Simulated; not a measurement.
**AlGaN2: complex band structure**

How good a tunnel barrier is AlGaN2, and along which direction does it leak most?

Method: PBE DFT, plane waves, PAW files, in the first sound run; inputs show where later runs differ.

## 1. Starting point

The structure is tetragonal, space group P-4m2 (No. 115). Conventional cell: a = 3.141 Å, b = 3.141 Å, c = 4.424 Å, α = 90.00°, β = 90.00°, γ = 90.00°. Al has 4 N at 1.89 Å nearest. Nearest to Ga lie 4 N at 1.95 Å. Nearest to N lie 2 Al at 1.89 Å and 2 Ga at 1.95 Å. Farther neighbours and most contacts between anions are not listed.

## 2. Band edges

The energy window and the wavevectors of the next steps follow from the band edges, so these are searched first, off the mesh as well.

input.yaml reads:

```yaml
crystal:
  lattice:
    - [3.1408770487, 0.0, 0.0]
    - [0.0, 3.1408770487, 0.0]
    - [0.0, 0.0, 4.42383794]
  atoms:
    - { symbol: Al, position: [0.5, 0.5, 0.5] }
    - { symbol: Ga, position: [0.0, 0.0, 0.0] }
    - { symbol: "N", position: [0.5, 0.0, 0.73826481] }
    - { symbol: "N", position: [0.0, 0.5, 0.26173519] }
kpoints:
  mp_grid: { grid: [7, 7, 5] }
  band_path: { path: [VBM, CBM], npoints: 30 }
scf:
  occupations: { method: fixed }
hamiltonian:
  xc: pbe
output:
  eigenvalues: true
```

Run with:

```
$ dft run input.yaml --threads 2 --pin off --max-ram 4096MiB --backend cpu --events-out ev --progress --plain --runs-dir out
```

Numbers of over 12 decimals in the logs are rounded to 6 here.

The program printed:

```text
Engine: dft, aarch64-unknown-linux-gnu
Pseudopotentials: kind: paw
Pseudopotential: Al, paw, valence charge 3, recommended cutoff 420 eV (normal), Al.paw
Pseudopotential: Ga, paw, valence charge 13, recommended cutoff 420 eV (normal), Ga.paw
Pseudopotential: N, paw, valence charge 5, recommended cutoff 420 eV (normal), N.paw
Functional definition: PBE
  parameter kappa = 0.804
  parameter beta = 0.066725
  exchange = pbe_x(kappa = kappa, mu = beta*pi^2/3)
  correlation = pbe_c(beta = beta)
Crystal: 4 atoms, lattice volume = 43.642 Å³
Basis set: ecut = 420 eV, 855 PW (Γ)
Bands: 17, of which v1, the nominal top of the filled ones, is band 13 counted from 1 (12 counted from 0)
Symmetry: 8 space group operations
Space group: P-4m2 (ITA 115), of the structure as read, at distance tolerance 3.5e-5 Å
k-points: 30 of 245 (time reversal used)
Non-local potential: Al, projectors of the file, l = 0: 2, l = 1: 2, l = 2: 1
Non-local potential: Ga, projectors of the file, l = 0: 2, l = 1: 2, l = 2: 3, l = 3: 1
Non-local potential: N, projectors of the file, l = 0: 2, l = 1: 2, l = 2: 1
PAW form: soft (Blöchl's): semilocal exchange-correlation on the pseudo side does not see the compensation charge
PAW one-centre angular grid: Al, 110 points (default); XC on 64 Gauss nodes
PAW one-centre angular grid: Ga, 590 points (default); XC on 64 Gauss nodes
PAW one-centre angular grid: N, 110 points (default); XC on 64 Gauss nodes
Initial density: superposition of atomic densities (neutral atoms: chi_scale 0, normalization atom), corrected by the library's trained network
Initial wavefunctions: pseudopotential atomic-orbital guess
Functional: x = pbe(κ = 0.804, μ = 0.219515), c = pbe(β = 0.066725)
SCF iter   1: F=—  HF=-5092.091591 eV  |F-HF|=—  |Δ(HF+E_count)|=         —  Δρ=1.04e-3  dr2=3.78e-4  ethr=1.77e-3  ⟨swp⟩=4.6  Hψ=2173  notcnv=0  defer=44
preconditioner: auto → none  [insulator: Δε(μ)=2.833 eV  Ē_g=15.660 eV  n_scr=14 (ndim 8)  ℏωp=28.7 eV  f_vac=0.000  ε∞_Penn≈4.3]
SCF iter   2: F=—  HF=-5092.092031 eV  |F-HF|=—  |Δ(HF+E_count)|=   4.40e-4  Δρ=5.25e-4  dr2=4.95e-5  ethr=1.46e-6  ⟨swp⟩=2.0  Hψ=1200  notcnv=0  defer=60
SCF iter   3: F=—  HF=-5092.092089 eV  |F-HF|=—  |Δ(HF+E_count)|=   5.76e-5  Δρ=2.08e-4  dr2=5.95e-6  ethr=1.91e-7  ⟨swp⟩=2.0  Hψ=840  notcnv=0  defer=16
SCF iter   4: F=—  HF=-5092.092111 eV  |F-HF|=—  |Δ(HF+E_count)|=   2.21e-5  Δρ=6.04e-5  dr2=6.04e-7  ethr=2.29e-8  ⟨swp⟩=2.0  Hψ=897  notcnv=0  defer=58
SCF iter   5: F=—  HF=-5092.092112 eV  |F-HF|=—  |Δ(HF+E_count)|=   1.40e-6  Δρ=2.45e-5  dr2=1.06e-7  ethr=2.32e-9  ⟨swp⟩=2.0  Hψ=900  notcnv=0  defer=60
SCF iter   6: F=-5092.092113 eV  HF=-5092.092113 eV  |F-HF|=1.23e-9  |Δ(HF+E_count)|=   2.04e-7  Δρ=8.99e-6  dr2=2.19e-8  ethr=3.85e-10  ⟨swp⟩=4.4  Hψ=1884  notcnv=0
SCF 1 converged in 6 iterations: F = -5092.092113 eV  dr2 = 2.19e-8
  greatest PAW one-centre occupation: 0.995 electrons in one spin orbital (limit 2), on the Ga atom at site 1 (counted from 0), in its partial waves of l = 2
NSCF: frozen V_eff on 40 k-points
NSCF: frozen V_eff on 40 k-points
[...]
SCF converged after 6 iterations
Free energy (F): -5092.092113 eV
Harris-Foulkes:  -5092.092113 eV  (|F-HF|=1.23e-9)
Internal energy: -5092.092113 eV  (E = F + TS)
E sigma→0 (E₀):  -5092.092113 eV
Fermi energy:    8.415742 eV
--- Per-component energies (eV) ---
  E_band       = 1.707853
  E_kinetic    = 406.690661
  E_local      = -2465.622075  (includes V_loc(G=0)·N_el)
  E_nonlocal   = 529.871015
  E_hartree    = 1116.746320
  E_xc         = -230.682262
  E_vxc        = -242.166390  (∫ρ·V_xc dr)
  E_paw        = -2715.486178  (= ΣΔE_a)
  E_vpaw       = -460.554110  (= ΣTr[D̂ρ^β])
  E_aug_tail   = 0.000128  (compensation charges beyond the density's cutoff)
  E_ewald      = -1733.609721
  E_smearing   = -0.000000  (= −TS)
  E_closure    = 0.000000  (closes the sum)
  Σ components = -5092.092113   (vs F -5092.092113, Δ=0.00e0)
--- Band table (eV; the first three rows and the last of 30) ---
  k-point 0: bands = [... 9 lower, 6.0956, 8.1804, 8.4157, 8.4157, 11.2511, 12.0137, 16.0606, 19.6980]
  k-point 1: bands = [... 9 lower, 6.2686, 7.4048, 8.1637, 8.1637, 12.0079, 12.5993, 16.2623, 18.9952]
  k-point 2: bands = [... 9 lower, 6.7095, 6.7095, 7.6006, 7.6006, 13.3286, 13.6326, 16.4922, 17.7921]
  k-point 29: bands = [... 9 lower, 4.4178, 5.0344, 5.7802, 6.0954, 14.2785, 14.4198, 16.8358, 18.6440]
```

Elapsed: 9.9 s, on 2 threads of Arm Neoverse N1, shared host; peak memory 0.29 GiB.

Reading the cycles: dr2 is the Hartree energy of the density residual (eV), the measure of convergence; HF is the Harris–Foulkes estimate of the energy, which meets the free energy F at convergence.

This step gave:

```yaml
free_energy: -5092.0921 eV
fermi_energy: 8.416 eV
gap_on_the_k_mesh: 2.835 eV
gap_on_path: 2.835 eV, by band count; negative where bands overlap
direct_gap_on_path: 2.835 eV
edge_places_on_path: 0, 0 1/A along the path
```

Levels at VBM (eV): -5.52, -2.32, -2.32, -0.24, 0.00, 0.00, 2.84, 3.60, 7.64.

The searched edges give 2.84 eV, as on the mesh.

## 3. Decaying states in the gap, plane (001), k-mesh 7×7×5

This step: PBE DFT, plane waves, PAW files; complex bands by layer matching along the plane's normal.

The same crystal is laid in a cell whose first two vectors span the (001) plane (indices of the standard conventional cell, whose axes can be ordered otherwise than in the bulk input). At fixed energy and wavevector in the plane the solver finds all kz, real and complex. A few wavevectors are listed, (0, 0) and (0.5, 0) in units of the plane's reciprocal vectors; the slowest state needn't be among them.

Changes to input.yaml since step 2:

```diff
@@ -12,3 +12,2 @@
   mp_grid: { grid: [7, 7, 5] }
-  band_path: { path: [VBM, CBM], npoints: 30 }
 scf:
@@ -19 +18,6 @@
   eigenvalues: true
+  transmission:
+    leads: [[0, 0]]
+    kpoints: [[0.0, 0.0], [0.5, 0.0]]
+    e_range: [-1.0, 3.84]
+    de: 0.08
```

The program printed:

```text
[...]
Crystal: 4 atoms, lattice volume = 43.642 Å³
Basis set: ecut = 420 eV, 855 PW (Γ)
Bands: 17, of which v1, the nominal top of the filled ones, is band 13 counted from 1 (12 counted from 0)
Symmetry: 8 space group operations
[...]
k-points: 30 of 245 (time reversal used)
[...]
SCF iter   1: F=—  HF=-5092.091591 eV  |F-HF|=—  |Δ(HF+E_count)|=         —  Δρ=1.04e-3  dr2=3.78e-4  ethr=1.77e-3  ⟨swp⟩=4.6  Hψ=2173  notcnv=0  defer=44
[...]
SCF iter   6: F=-5092.092113 eV  HF=-5092.092113 eV  |F-HF|=1.23e-9  |Δ(HF+E_count)|=   2.04e-7  Δρ=8.99e-6  dr2=2.19e-8  ethr=3.85e-10  ⟨swp⟩=4.4  Hψ=1884  notcnv=0
SCF 1 converged in 6 iterations: F = -5092.092113 eV  dr2 = 2.19e-8
[...]
transmission: 6 of 12 steps passed
transmission: 12 of 12 steps passed
SCF converged after 6 iterations
Free energy (F): -5092.092113 eV
[...]
Internal energy: -5092.092113 eV  (E = F + TS)
E sigma→0 (E₀):  -5092.092113 eV
Fermi energy:    8.415742 eV
[...]
--- Band table (eV; the first three rows and the last of 30) ---
  k-point 0: bands = [... 9 lower, 6.0956, 8.1804, 8.4157, 8.4157, 11.2511, 12.0137, 16.0606, 19.6980]
  k-point 1: bands = [... 9 lower, 6.2686, 7.4048, 8.1637, 8.1637, 12.0079, 12.5993, 16.2623, 18.9952]
  k-point 2: bands = [... 9 lower, 6.7095, 6.7095, 7.6006, 7.6006, 13.3286, 13.6326, 16.4922, 17.7921]
  k-point 29: bands = [... 9 lower, 4.4178, 5.0344, 5.7802, 6.0954, 14.2785, 14.4198, 16.8358, 18.6440]
--- Transmission ---
  basis      : 89 plane waves across, 6 finite elements along
  points     : 2, as listed
  energies   : 61 from -1.000000 to 3.800000 eV about the Fermi level, 0.080000 eV apart; the leads are filled to 1.417669 eV, and channels, transmission and decay are at 1.400000 eV
  crystal 0  : N2Ga1Al1, at the sites [0, 0], period 4.4238 Å: whole cells are its period
    offset         : up to 0.0000 Å between an atom of the period and one for which it stands
    channels       : 0.000000e0 a spin
    conductance    : none, the energies end too early or step too widely for 300 K: set another output.transmission.e_range or a lower de, or, where they end at an eighth of basis.ecutwfc, a higher one
    slowest decay  : 0.2420 /Å at (0.0000, 0.0000)
```

It took 8.9 s on 2 threads; peak memory 0.32 GiB.

This step gave:

- level to which the leads are filled: 1.418 eV from the Fermi level
- decay constant at the filling level, zone centre: 0.2420 Å⁻¹
- decay constant at the filling level, slowest listed point: 0.242 Å⁻¹

K parallel (0, 0); values up to 1.5 1/Å, a degenerate pair printed once or twice; energies at which all values exceed this have no row. Table of Im kz of the slowest decaying states by energy, zero at the highest filled level on the SCF mesh:

```tsv
energy (eV)	decay 1 (Å⁻¹)	decay 2 (Å⁻¹)	decay 3 (Å⁻¹)	decay 4 (Å⁻¹)
-1.0000	0.0358	0.782	-	-
-0.7600	0.759	-	-	-
-0.5200	0.736	-	-	-
-0.2800	0.713	-	-	-
-0.0400	0.120	0.689	-	-
0.2800	0.183	0.281	0.657	-
0.5200	0.210	0.372	0.632	1.49
0.7600	0.227	0.438	0.606	1.46
1.0000	0.238	0.491	0.579	1.44
1.2400	0.242	0.533	0.551	1.41
1.4800	0.241	0.521	0.570	1.38
1.7200	0.234	0.490	0.600	1.35
1.9600	0.220	0.457	0.627	1.33
2.2800	0.189	0.408	0.658	1.29
2.5200	0.150	0.368	0.677	1.26
2.7600	0.0771	0.324	0.694	1.23
3.0000	0.274	0.709	1.20	-
3.2400	0.212	0.722	1.17	-
3.4800	0.122	0.733	1.13	-
3.7200	0.743	1.10	-	-
```

K parallel (0.5, 0); values up to 1.5 1/Å, a degenerate pair printed once or twice; energies at which all values exceed this have no row. The Im kz of the slowest decaying states by energy, zero at the highest filled level on the SCF mesh:

```tsv
energy (eV)	decay 1 (Å⁻¹)	decay 2 (Å⁻¹)	decay 3 (Å⁻¹)	decay 4 (Å⁻¹)
-1.00	0.599	1.35	-	-
-0.76	0.122	0.364	0.832	1.32
-0.52	0.0902	0.202	0.212	0.973
-0.28	0.174	0.27	0.519	1.05
-0.04	0.224	0.314	0.632	1.09
0.20	0.261	0.351	0.698	1.12
0.44	0.291	0.381	0.744	1.15
0.68	0.314	0.407	0.777	1.16
0.92	0.333	0.429	0.801	1.15
1.16	0.349	0.448	0.819	1.13
1.40	0.361	0.464	0.833	1.10
1.64	0.370	0.478	0.844	1.07
1.88	0.377	0.489	0.851	1.05
2.12	0.381	0.498	0.857	1.02
2.36	0.383	0.505	0.860	0.991
2.60	0.382	0.510	0.861	0.964
2.84	0.378	0.513	0.860	0.936
3.08	0.372	0.514	0.858	0.907
3.32	0.363	0.513	0.855	0.878
3.56	0.350	0.510	0.849	0.851
3.80	0.334	0.504	0.820	0.845
```

At the listed wavevectors the last open channel is at -0.04 eV and the next at +2.84 eV on the grid. At +1.40 eV, the grid energy nearest the filling level (the middle of the gap on the SCF mesh), the slowest state at the listed wavevectors decays with κ = 0.242 Å⁻¹, its amplitude falling by e over 4.1 Å. Through 1 nm of this crystal that state's transmission falls by exp(−2 × 0.242 Å⁻¹ × 10 Å) = 0.0079.

## 4. Decay over the two-dimensional zone

The listed points could miss the slowest state, so one energy near mid-gap is solved on a mesh of 20×20.

Changes to input.yaml since step 3:

```diff
@@ -18,6 +18,2 @@
   eigenvalues: true
-  transmission:
-    leads: [[0, 0]]
-    kpoints: [[0.0, 0.0], [0.5, 0.0]]
-    e_range: [-1.0, 3.84]
-    de: 0.08
+  transmission: { leads: [[0, 0]], kmesh: [20, 20], e_range: [1.42, 1.43], de: 0.05 }
```

The program printed:

```text
[...]
Crystal: 4 atoms, lattice volume = 43.642 Å³
Basis set: ecut = 420 eV, 855 PW (Γ)
Bands: 17, of which v1, the nominal top of the filled ones, is band 13 counted from 1 (12 counted from 0)
Symmetry: 8 space group operations
[...]
k-points: 30 of 245 (time reversal used)
[...]
SCF iter   1: F=—  HF=-5092.091591 eV  |F-HF|=—  |Δ(HF+E_count)|=         —  Δρ=1.04e-3  dr2=3.78e-4  ethr=1.77e-3  ⟨swp⟩=4.6  Hψ=2173  notcnv=0  defer=44
[...]
SCF iter   6: F=-5092.092113 eV  HF=-5092.092113 eV  |F-HF|=1.23e-9  |Δ(HF+E_count)|=   2.04e-7  Δρ=8.99e-6  dr2=2.19e-8  ethr=3.85e-10  ⟨swp⟩=4.4  Hψ=1884  notcnv=0
SCF 1 converged in 6 iterations: F = -5092.092113 eV  dr2 = 2.19e-8
[...]
transmission: 96 of 726 steps passed
transmission: 168 of 726 steps passed
[...]
transmission: 726 of 726 steps passed
SCF converged after 6 iterations
Free energy (F): -5092.092113 eV
[...]
Internal energy: -5092.092113 eV  (E = F + TS)
E sigma→0 (E₀):  -5092.092113 eV
Fermi energy:    8.415742 eV
[...]
--- Band table (eV; the first three rows and the last of 30) ---
  k-point 0: bands = [... 9 lower, 6.0956, 8.1804, 8.4157, 8.4157, 11.2511, 12.0137, 16.0606, 19.6980]
  k-point 1: bands = [... 9 lower, 6.2686, 7.4048, 8.1637, 8.1637, 12.0079, 12.5993, 16.2623, 18.9952]
  k-point 2: bands = [... 9 lower, 6.7095, 6.7095, 7.6006, 7.6006, 13.3286, 13.6326, 16.4922, 17.7921]
  k-point 29: bands = [... 9 lower, 4.4178, 5.0344, 5.7802, 6.0954, 14.2785, 14.4198, 16.8358, 18.6440]
--- Transmission ---
  basis      : 89 plane waves across, 6 finite elements along
  points     : 121, standing for a mesh of 20 x 20
  energies   : 1 from 1.420000 to 1.420000 eV about the Fermi level; the leads are filled to 1.417669 eV, and channels, transmission and decay are at 1.420000 eV
  crystal 0  : N2Ga1Al1, at the sites [0, 0], period 4.4238 Å: whole cells are its period
[...]
channels       : 0.000000e0 a spin
    conductance    : none, crystal 0 has no channel at the energies, or these end too early or step too widely for 300 K: set another output.transmission.e_range or a lower de, or, where they end at an eighth of basis.ecutwfc, a higher one
    slowest decay  : 0.2417 /Å at (0.0000, 0.0000)
```

The job ended after 45 s (2 threads; peak memory 0.32 GiB).

Numbers from this step:

| Quantity | Value |
| --- | --- |
| least decay constant on the mesh | 0.2417 Å⁻¹ |

Slowest decay constant (1/Å; 0 where a channel is open) over k1 and k2. At 1.4200 eV from the Fermi level.

Values, 12 rows by 16 columns, each cell a mean:
```
0.380 0.379 0.429 0.483 0.524 0.566 0.552 0.454 0.419 0.473 0.565 0.558 0.512 0.475 0.416 0.374
0.436 0.448 0.453 0.502 0.554 0.586 0.545 0.452 0.422 0.466 0.563 0.582 0.541 0.491 0.451 0.449
0.472 0.507 0.530 0.540 0.560 0.584 0.526 0.449 0.425 0.460 0.543 0.586 0.550 0.539 0.527 0.502
0.521 0.566 0.584 0.590 0.573 0.539 0.491 0.442 0.424 0.449 0.501 0.545 0.581 0.589 0.582 0.562
0.496 0.521 0.516 0.507 0.492 0.474 0.451 0.414 0.392 0.421 0.455 0.477 0.497 0.509 0.517 0.522
0.382 0.423 0.425 0.427 0.429 0.427 0.420 0.326 0.267 0.348 0.422 0.428 0.428 0.427 0.425 0.423
0.444 0.473 0.468 0.463 0.457 0.449 0.436 0.381 0.342 0.394 0.439 0.451 0.459 0.464 0.469 0.473
0.529 0.569 0.578 0.574 0.550 0.517 0.477 0.437 0.422 0.443 0.484 0.523 0.559 0.575 0.578 0.567
0.492 0.531 0.554 0.573 0.564 0.568 0.512 0.447 0.425 0.456 0.526 0.572 0.563 0.570 0.551 0.527
0.449 0.475 0.486 0.505 0.565 0.589 0.540 0.451 0.423 0.464 0.558 0.588 0.549 0.501 0.484 0.474
0.406 0.400 0.429 0.491 0.537 0.576 0.551 0.453 0.420 0.470 0.567 0.569 0.524 0.480 0.420 0.399
0.351 0.378 0.428 0.459 0.494 0.531 0.531 0.429 0.387 0.451 0.538 0.524 0.483 0.455 0.421 0.368
```
Columns: k1 (b1) from -0.5 to 0.45; rows upwards: k2 (b2) from -0.5 to 0.45.

The least value on the mesh is 0.242 Å⁻¹ at +1.42 eV. At that energy the listed points give about 0.242 Å⁻¹ by interpolation, so the mesh holds no clearly slower state.

## 5. Decaying states in the gap, plane (100), k-mesh 7×5×7

The same for the (100) plane, at (0, 0) and (0.5, 0), to see how the decay depends on direction.

input.yaml reads:

```yaml
crystal:
  lattice:
    - [3.1408770487, 0.0, 0.0]
    - [0.0, 4.42383794, 0.0]
    - [0.0, 0.0, 3.1408770487]
  atoms:
    - { symbol: Al, position: [0.5, 0.5, 0.5] }
    - { symbol: Ga, position: [0.0, 0.0, 0.0] }
    - { symbol: "N", position: [0.0, 0.26173519, 0.5] }
    - { symbol: "N", position: [0.5, 0.73826481, 0.0] }
kpoints:
  mp_grid: { grid: [7, 5, 7] }
scf:
  occupations: { method: fixed }
hamiltonian:
  xc: pbe
output:
  eigenvalues: true
  transmission:
    leads: [[0, 0]]
    kpoints: [[0.0, 0.0], [0.5, 0.0]]
    e_range: [-1.0, 3.84]
    de: 0.1
```

The program printed:

```text
[...]
Crystal: 4 atoms, lattice volume = 43.642 Å³
Basis set: ecut = 420 eV, 855 PW (Γ)
Bands: 17, of which v1, the nominal top of the filled ones, is band 13 counted from 1 (12 counted from 0)
Symmetry: 8 space group operations
[...]
k-points: 30 of 245 (time reversal used)
[...]
SCF iter   1: F=—  HF=-5092.091585 eV  |F-HF|=—  |Δ(HF+E_count)|=         —  Δρ=1.04e-3  dr2=3.80e-4  ethr=1.77e-3  ⟨swp⟩=4.6  Hψ=2172  notcnv=0  defer=43
[...]
SCF iter   6: F=-5092.092113 eV  HF=-5092.092113 eV  |F-HF|=1.24e-9  |Δ(HF+E_count)|=   2.06e-7  Δρ=9.02e-6  dr2=2.21e-8  ethr=3.85e-10  ⟨swp⟩=4.4  Hψ=1903  notcnv=0
SCF 1 converged in 6 iterations: F = -5092.092113 eV  dr2 = 2.21e-8
[...]
transmission: 4 of 8 steps passed
transmission: 8 of 8 steps passed
SCF converged after 6 iterations
Free energy (F): -5092.092113 eV
[...]
Internal energy: -5092.092113 eV  (E = F + TS)
E sigma→0 (E₀):  -5092.092113 eV
Fermi energy:    8.415742 eV
[...]
--- Band table (eV; the first three rows and the last of 30) ---
  k-point 0: bands = [... 9 lower, 6.0956, 8.1804, 8.4157, 8.4157, 11.2511, 12.0137, 16.0606, 19.6980]
  k-point 1: bands = [... 9 lower, 6.2554, 7.3009, 8.0015, 8.3774, 12.1511, 12.7185, 16.6305, 19.2644]
  k-point 2: bands = [... 9 lower, 5.6049, 6.6877, 7.2525, 8.2204, 13.4737, 14.0992, 17.0987, 18.8572]
  k-point 29: bands = [... 9 lower, 4.4178, 5.0344, 5.7802, 6.0954, 14.2785, 14.4198, 16.8358, 18.6440]
--- Transmission ---
  basis      : 125 plane waves across, 4 finite elements along
  points     : 2, as listed
[...]
crystal 0  : Ga1N2Al1, at the sites [0, 0], period 3.1409 Å: whole cells are its period
[...]
channels       : 0.000000e0 a spin
[...]
slowest decay  : 0.1953 /Å at (0.0000, 0.0000)
```

The job ended after 20 s (2 threads; peak memory 0.35 GiB; 21 s of CPU time).

This step gave:

| Property | Result |
| --- | --- |
| decay constant at the filling level, zone centre | 0.1953 Å⁻¹ |
| decay constant at the filling level, slowest listed point | 0.1953 Å⁻¹ |

K parallel (0, 0); values up to 1.5 1/Å, a degenerate pair printed once or twice; energies at which all values exceed this have no row. The Im kz of the slowest decaying states by energy, zero at the highest filled level on the SCF mesh:

```tsv
energy (eV)	decay 1 (Å⁻¹)	decay 2 (Å⁻¹)	decay 3 (Å⁻¹)	decay 4 (Å⁻¹)
-1.00	0.0127	0.259	1.20	1.21
-0.80	0.0845	0.266	1.14	1.18
-0.60	0.267	1.08	1.16	1.48
-0.40	0.257	1.01	1.14	1.47
-0.20	0.172	0.912	1.12	1.45
0.00	0.00994	0.0615	0.267	0.737
0.20	0.0997	0.321	0.630	1.07
0.30	0.119	0.343	0.673	1.05
0.50	0.148	0.382	0.734	1.02
0.70	0.167	0.416	0.776	0.992
0.90	0.181	0.449	0.809	0.957
1.10	0.189	0.404	0.559	0.835
1.30	0.194	0.383	0.658	0.855
1.50	0.195	0.369	0.771	0.872
1.70	0.193	0.356	0.783	0.886
1.90	0.186	0.344	0.795	0.898
2.10	0.174	0.330	0.806	0.907
2.30	0.157	0.314	0.818	0.915
2.50	0.131	0.295	0.831	0.921
2.60	0.112	0.285	0.839	0.924
2.80	0.0456	0.260	0.856	0.928
3.00	0.230	0.872	0.928	0.931
3.20	0.192	0.867	0.884	0.933
3.40	0.138	0.816	0.891	0.934
3.60	0.772	0.893	0.934	1.05
3.80	0.733	0.892	0.933	1.03
```

K parallel (0.5, 0); values up to 1.5 1/Å, a degenerate pair printed once or twice; energies at which all values exceed this have no row. Im kz of the slowest decaying states against energy, zero at the highest filled level on the SCF mesh:

```tsv
energy (eV)	decay 1 (Å⁻¹)	decay 2 (Å⁻¹)	decay 3 (Å⁻¹)	decay 4 (Å⁻¹)
-1.00	0.0169	0.434	0.477	0.596
-0.80	0.159	0.443	0.486	0.617
-0.50	0.126	0.241	0.450	0.493
-0.30	0.182	0.277	0.452	0.494
0.00	0.236	0.319	0.451	0.492
0.20	0.263	0.341	0.448	0.489
0.40	0.285	0.359	0.443	0.483
0.70	0.312	0.382	0.433	0.471
0.90	0.326	0.395	0.424	0.461
1.20	0.344	0.408	0.411	0.442
1.40	0.354	0.394	0.420	0.428
1.60	0.362	0.379	0.411	0.427
1.90	0.352	0.373	0.381	0.436
2.10	0.331	0.359	0.378	0.441
2.40	0.294	0.318	0.384	0.446
2.60	0.264	0.285	0.387	0.448
2.80	0.228	0.246	0.389	0.450
3.10	0.153	0.166	0.391	0.451
3.30	0.0585	0.0632	0.391	0.450
3.60	0.389	0.449	0.572	0.751
3.80	0.387	0.446	0.557	0.744
```

At the listed wavevectors the last open channel is at -0.10 eV and the next at +2.90 eV on the grid. At +1.40 eV, the grid energy nearest the filling level (the middle of the gap on the SCF mesh), the slowest state at the listed wavevectors decays with κ = 0.195 Å⁻¹, its amplitude falling by e over 5.1 Å; the first such run, plane (001), gave 0.242 Å⁻¹.

[end of part 1 of 2]

[Logs are printed without paths, hosts, clocks, repeated set-up lines and the standing remarks that a program may print on its own settings, such as how far it seeks lower states.]

[Hosts, paths, dates, database ids (printed as entryN), source tags and the programs' standing remarks are cut or masked in the printed files.]
